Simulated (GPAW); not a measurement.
# The S K excitation threshold of Na2S (Fm-3m) under uniform strain

For each volume the threshold was computed as E(hole) − E(ground) plus the lowest empty eigenvalue of the hole cell (GPAW, PBE, 12-atom cell, total energies on 3×3×3 k points, the eigenvalue on 3×3×3, hole spin-paired). The values are raw, 17 eV above the value with the free atom's term for the hole's spin taken off; only their change is used. The threshold is the spectrum's zero, where absorption may be weak, not the visible edge.

| volume | ln(V/V₀) | threshold (eV) |
| --- | --- | --- |
| V × 0.91 | -0.09431 | 2482.598 |
| V × 0.97 | -0.03046 | ? |
| V × 1 | +0.00000 | 2482.366 |
| V × 1.03 | +0.02956 | 2482.297 |

The database entry behind the starting cell differs from later determinations by our own check (about 0.15 % long), so it need not match the best structure at ambient conditions.

**Question.** Fit a straight line in ln(V/V₀), give its slope, and predict the threshold at V × 0.97.

The means of the given rows are x̄ = -0.02158 and Ē = 2482.420 eV. Σ(x − x̄)(E − Ē) = -0.0204 and Σ(x − x̄)² = 0.008371, so the slope is -2.44 eV, and the line passes the given rows within 0.002 eV. At x = -0.03046 it gives 2482.420 + (-2.44) × (-0.00888) = 2482.442 eV. The run gives 2482.442 eV, a miss of -0.000 eV over a total move of -0.301 eV. The slope is the clamped-ion volume deformation potential of the lowest empty level of the hole cell on this mesh (the hole may pull it below the band edge) against the S 1s level, with the hole's relaxation included: the threshold falls by 0.024 eV for 1 % of expansion. The charged cell's image error also scales with the cell's size and isn't taken out.

Wall times in the study that this comes from, which may hold more runs than are used here (GPAW, PBE, Na2S, cutoff 500 eV), all on 2 MPI ranks of Arm Neoverse V1, shared host:

| run | atoms | k-mesh | spectrum's k-mesh | empty bands | core hole | wall time |
| --- | --- | --- | --- | --- | --- | --- |
| SCF | 3 | 7×7×7 | – | – | – | 7.6 s |
| core-level spectrum | 12 | 3×3×3 | 3×3×3 | 169 | FCH | 1.8 min |
| core-level spectrum | 12 | 3×3×3 | 3×3×3 | 154 | FCH | 98 s |
| core-level spectrum | 12 | 3×3×3 | 3×3×3 | 164 | FCH | 1.9 min |
| core-level spectrum | 12 | 3×3×3 | 3×3×3 | 174 | FCH | 1.9 min |

[Hosts, paths, dates, database ids (printed as entryN), source tags and the programs' standing remarks are cut or masked in the printed files.]

[Lists of maxima count a maximum above −3 eV only where it reaches 4 % of the highest in the window and stands out from its surroundings by 2 % of it (1.5 % where it reaches 55 %); shoulders and weaker maxima are passed over, and of the rest the first, up to two pre-edge ones and the few strongest are named.]
